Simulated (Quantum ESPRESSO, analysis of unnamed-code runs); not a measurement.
## V_Cl in LiCl (Fm-3m): configuration coordinates (+1/0) (Quantum ESPRESSO)

How strongly does a change of charge (+1/0) at V_Cl couple to the lattice of LiCl (Fm-3m)? Model: a cell of 54 host atoms with 1 Cl taken out.

Program: Quantum ESPRESSO 7.5. Level of theory: Quantum ESPRESSO plane-wave DFT, PBE, JTH 2.0 PBE potentials; two charge states of a defect supercell and the line between their minima. Results are calculated unless marked as measured.

Report form: the programs' logs are mostly left out.

## Step 1: The structure

The cell holds 53 atoms: 27 Li and 26 Cl. Cell: a = 10.911 Å, b = 10.911 Å, c = 10.911 Å, α = 60.0°, β = 60.0°, γ = 60.0°. It derives from LiCl. Nearest the centre at fractional (0.500, 0.500, 0.500): Li34 at 2.54 Å, Li44 at 2.56 Å, Li46 at 2.57 Å, Li32 at 2.57 Å, Li50 at 2.57 Å, Li28 at 2.57 Å, Cl33 at 3.61 Å, Cl16 at 3.61 Å. The cell carries charge +1.

The host's cell was relaxed beforehand at this level; the supercell's shortest repeat is 10.9 Å, and it is sampled at the zone centre.

## Step 2: Relaxation at charge +1

Each charge is relaxed from slightly displaced atoms, without symmetry and at a held total moment; a net charge is offset by a uniform background.

pw.in reads:

```
&CONTROL
  calculation = 'relax'
  prefix = 'pwscf'
  outdir = './tmp'
  pseudo_dir = './pseudo'
  tprnfor = .true.
  disk_io = 'low'
  nstep = 90
  forc_conv_thr = 0.00047
  etot_conv_thr = 0.0001
/
&SYSTEM
  ibrav = 0
  nat = 53
  ntyp = 2
  ecutwfc = 36
  ecutrho = 216
  nbnd = 139
  occupations = 'smearing'
  smearing = 'fd'
  degauss = 0.00073499
  tot_charge = 1
  nosym = .true.
/
&ELECTRONS
  conv_thr = 5d-08
  electron_maxstep = 100
  mixing_beta = 0.5
/
&IONS
  ion_dynamics = 'bfgs'
/
ATOMIC_SPECIES
Li     6.9400 Li.GGA_PBE-JTH.UPF
Cl    35.4500 Cl.GGA_PBE-JTH.UPF
CELL_PARAMETERS angstrom
   0.0000000000    7.7150124593    7.7150124593
   7.7150124593    0.0000000000    7.7150124593
   7.7150124593    7.7150124593    0.0000000000
ATOMIC_POSITIONS crystal
Li     0.0000227260   -0.0005557216    0.0005581134
Cl     0.1661264289    0.1652788845    0.1663229057
Li     0.0007659078   -0.0017228859    0.3351731541
Cl     0.1680929806    0.1659342343    0.4995260670
Li    -0.0010354495    0.0009785763    0.6658930432
Cl     0.1642391267    0.1682044821    0.8331473690
Li    -0.0011957693    0.3309482885   -0.0013114290
Cl     0.1659267868    0.5012672887    0.1649422994
[... 41 atom lines left out ...]
Li     0.6677684152    0.6655908247    0.3341095888
Cl     0.8331461858    0.8324312454    0.4995519861
Li     0.6660025579    0.6667476493    0.6666011586
Cl     0.8354970884    0.8343854983    0.8296008590
K_POINTS gamma
```

The run is started by

```bash
> OMP_NUM_THREADS=1 mpirun -n 4 pw.x -in pw.in > pw.out
```

The job ended after 3.5 min (4 MPI ranks of Arm Neoverse V2, shared host; peak memory 0.58 GiB; 14 min of CPU time).

The steps of the relaxation:

```
step  energy less that of the first step (eV)
   0                                   0.0000
   1                                  -0.1456
   2                                  -0.2859
   3                                  -0.4613
   4                                  -0.6553
   5                                  -0.8125
   6                                  -0.8437
   7                                  -0.8565
   8                                  -0.8761
   9                                  -0.9019
  10                                  -0.9197
  11                                  -0.9215
  12                                  -0.9238
  13                                  -0.9267
  14                                  -0.9296
  15                                  -0.9300
  16                                  -0.9302
```

The atoms that moved most (Å):

```
atom      dx      dy      dz  length
Li34   0.302   0.004   0.009   0.302
Li44  -0.293   0.007  -0.013   0.294
Li28  -0.004  -0.002  -0.283   0.283
Li50  -0.002  -0.011   0.280   0.280
Li32  -0.018  -0.276  -0.006   0.277
Li46  -0.021   0.275   0.001   0.275
Cl24   0.007  -0.053   0.071   0.089
Cl22   0.063   0.011   0.047   0.080
```

Levels next to the filling edge at the end (bands from 1, the run's own zero):

```
spin  band  energy (eV)  filled by count
both   127        1.380              yes
both   128        1.381              yes
both   129        1.503              yes
both   130        1.504              yes
both   131        1.505              yes
both   132        6.747               no
both   133        8.074               no
both   134        8.534               no
both   135        8.535               no
both   136        8.536               no
```

First to last step the energy falls by 0.930 eV; the largest move, 0.30 Å, is that of Li34.

## Step 3: Relaxation at charge 0

The state with one electron more starts from the ideal cell with other random displacements.

pw.in reads:

```
&CONTROL
  calculation = 'relax'
  prefix = 'pwscf'
  outdir = './tmp'
  pseudo_dir = './pseudo'
  tprnfor = .true.
  disk_io = 'low'
  nstep = 90
  forc_conv_thr = 0.00047
  etot_conv_thr = 0.0001
/
&SYSTEM
  ibrav = 0
  nat = 53
  ntyp = 2
  ecutwfc = 36
  ecutrho = 216
  nbnd = 140
  occupations = 'smearing'
  smearing = 'fd'
  degauss = 0.00073499
  nspin = 2
  starting_magnetization(1) = 0.1667
  starting_magnetization(2) = 0.0714
  tot_magnetization = 1
  nosym = .true.
/
&ELECTRONS
  conv_thr = 5d-08
  electron_maxstep = 100
  mixing_beta = 0.3
/
&IONS
  ion_dynamics = 'bfgs'
/
ATOMIC_SPECIES
Li     6.9400 Li.GGA_PBE-JTH.UPF
Cl    35.4500 Cl.GGA_PBE-JTH.UPF
CELL_PARAMETERS angstrom
   0.0000000000    7.7150124593    7.7150124593
   7.7150124593    0.0000000000    7.7150124593
   7.7150124593    7.7150124593    0.0000000000
ATOMIC_POSITIONS crystal
Li    -0.0000442652    0.0007001158   -0.0020051685
Cl     0.1636824022    0.1692455102    0.1668239280
[... 25 atom lines left out ...]
Li     0.3344230069    0.3320833002    0.6670219627
[... 3 atom lines left out ...]
Li     0.3309428780    0.6667773867    0.3358154020
[... 1 atom line left out ...]
Li     0.3332720300    0.6668026301    0.6666240263
[... 9 atom lines left out ...]
Li     0.6650617398    0.3314060137    0.3341811059
[... 1 atom line left out ...]
Li     0.6663329722    0.3340859946    0.6672145188
[... 3 atom lines left out ...]
Li     0.6659032344    0.6667570310    0.3342281015
[... 2 atom lines left out ...]
Cl     0.8314493407    0.8347596501    0.8321200966
K_POINTS gamma
```

The job ended after 6.5 min (4 MPI ranks; peak memory 0.73 GiB; 26 min of CPU time).

The steps of the relaxation:

```
step  energy less that of the first step (eV)
   0                                   0.0000
   1                                  -0.0058
   2                                  -0.0116
   3                                  -0.0191
   4                                  -0.0280
   5                                  -0.0360
   6                                  -0.0381
   7                                  -0.0386
   8                                  -0.0392
   9                                  -0.0402
  10                                  -0.0412
  11                                  -0.0417
  12                                  -0.0419
  13                                  -0.0420
  14                                  -0.0423
```

The atoms that moved most (Å):

```
atom      dx      dy      dz  length
Cl31   0.029   0.057  -0.006   0.065
Cl16  -0.041  -0.012   0.016   0.046
Cl45  -0.023  -0.026  -0.020   0.040
Cl22   0.034  -0.013   0.013   0.038
Cl43   0.016  -0.006  -0.034   0.037
Cl26  -0.016   0.031  -0.013   0.037
Cl14   0.008  -0.029   0.019   0.036
 Cl6   0.015   0.016  -0.023   0.032
```

Levels next to the filling edge at the end (bands from 1, the run's own zero):

```
spin  band  energy (eV)  filled by count
  up   128        1.313              yes
  up   129        1.478              yes
  up   130        1.479              yes
  up   131        1.479              yes
  up   132        5.493              yes
  up   133        7.902               no
  up   134        8.459               no
  up   135        8.460               no
  up   136        8.460               no
  up   137        8.507               no
down   127        1.315              yes
down   128        1.316              yes
down   129        1.481              yes
down   130        1.481              yes
down   131        1.482              yes
down   132        6.357               no
down   133        7.925               no
down   134        8.495               no
down   135        8.496               no
down   136        8.496               no
```

First to last step the energy falls by 0.042 eV; the largest move, 0.06 Å, is that of Cl31.

## Step 4: Single points along the line

The straight line between the two minima reduces the change of structure to one coordinate; points past both ends test how harmonic the wells are.

R(λ) = R₀ + λ (R₁ − R₀), centre of mass held: λ = 0 is the minimum of charge 0, λ = 1 that of charge +1. One of the runs, charge +1 at λ = 0:

pw.in reads:

```
&CONTROL
  calculation = 'scf'
  prefix = 'pwscf'
  outdir = './tmp'
  pseudo_dir = './pseudo'
  tprnfor = .true.
  disk_io = 'low'
/
&SYSTEM
  ibrav = 0
  nat = 53
  ntyp = 2
  ecutwfc = 36
  ecutrho = 216
  nbnd = 139
  occupations = 'smearing'
  smearing = 'fd'
  degauss = 0.00073499
  tot_charge = 1
  nosym = .true.
/
&ELECTRONS
  conv_thr = 5d-08
  electron_maxstep = 100
  mixing_beta = 0.5
  startingpot = 'file'
  startingwfc = 'file'
/
ATOMIC_SPECIES
Li     6.9400 Li.GGA_PBE-JTH.UPF
Cl    35.4500 Cl.GGA_PBE-JTH.UPF
CELL_PARAMETERS angstrom
   0.0000000000    7.7150124593    7.7150124593
   7.7150124593    0.0000000000    7.7150124593
   7.7150124593    7.7150124593    0.0000000000
ATOMIC_POSITIONS crystal
Li    -0.0002259602    0.0006931801   -0.0008196590
Cl     0.1661545112    0.1668443137    0.1663064149
[... 25 atom lines left out ...]
Li     0.3334776895    0.3330281895    0.6668202308
[... 3 atom lines left out ...]
Li     0.3326380848    0.6667274649    0.3338683488
[... 1 atom line left out ...]
Li     0.3334267573    0.6668162000    0.6663260994
[... 9 atom lines left out ...]
Li     0.6659248963    0.3339098472    0.3328940124
[... 1 atom line left out ...]
Li     0.6667449963    0.3336708796    0.6665442965
[... 3 atom lines left out ...]
Li     0.6666382757    0.6668129025    0.3333996351
[... 2 atom lines left out ...]
Cl     0.8329270715    0.8337341443    0.8329558780
K_POINTS gamma
```

The job ended after 18 s (4 MPI ranks; peak memory 0.59 GiB; 73 s of CPU time).

Energies over each state's relaxed minimum (eV):

```
   λ  Q (amu½ Å)  charge +1  charge 0
-0.4      -0.884     1.5586    0.0939
   0       0.000     0.8023    0.0000
 0.5       1.104     0.2066    0.1390
   1       2.209     0.0000    0.5505
 1.4       3.092     0.1423    1.0856
```

The 8 points took 3.8 min together.

## Step 5: Configuration-coordinate diagram

Each curve is fitted by a parabola E = ½ Ω² Q² through its minimum; S = relaxation energy / ħΩ.

ΔQ = 2.209 amu½ Å, ΔR = 0.716 Å, modal mass 9.5 amu.

```
    state  ħΩ (meV)  relaxation energy (eV)      S  largest miss (meV)
charge +1      37.0                   0.802  21.70                14.7
 charge 0      30.8                   0.550  17.88                 5.3
```

## Step 6: What came out

```json
{"ΔQ": "2.21 amu½ Å", "relaxation energy of charge plus 1": "0.80 eV", "relaxation energy of charge 0": "0.55 eV", "Huang–Rhys factor of charge 0": "17.9"}
```

In words: The change of charge moves the atoms by ΔQ = 2.21 amu½ Å, and the cell's lattice takes up 0.80 eV (charge +1) and 0.55 eV (charge 0). From the minimum of charge 0 to that of charge +1 the largest moves are 0.27 to 0.28 Å, by 6 Li atoms, 2.6 Å from the defect's centre. These are differences at fixed charge from uncorrected cell energies; ions beyond the cell can't answer, so in an ionic host they are too small. No level is placed here, since that needs the host's edges and a correction. The runs told in this session's steps took 14 min of wall time together, on 4 MPI ranks. Limits: one start from small random displacements, which can miss a deeper distorted minimum; one cell of 53 atoms at the zone centre, images 10.9 Å apart; that one point can miss the host's band edges, so a level near an edge may be bound by the sampling alone; PBE makes the gap too small and tends to spread out bound carriers.

[Logs are printed without paths, hosts, clocks, repeated set-up lines and the standing remarks that a program may print on its own settings, such as how far it seeks lower states.]

[Hosts, paths, dates, database ids (printed as entryN), source tags and the programs' standing remarks are cut or masked in the printed files.]
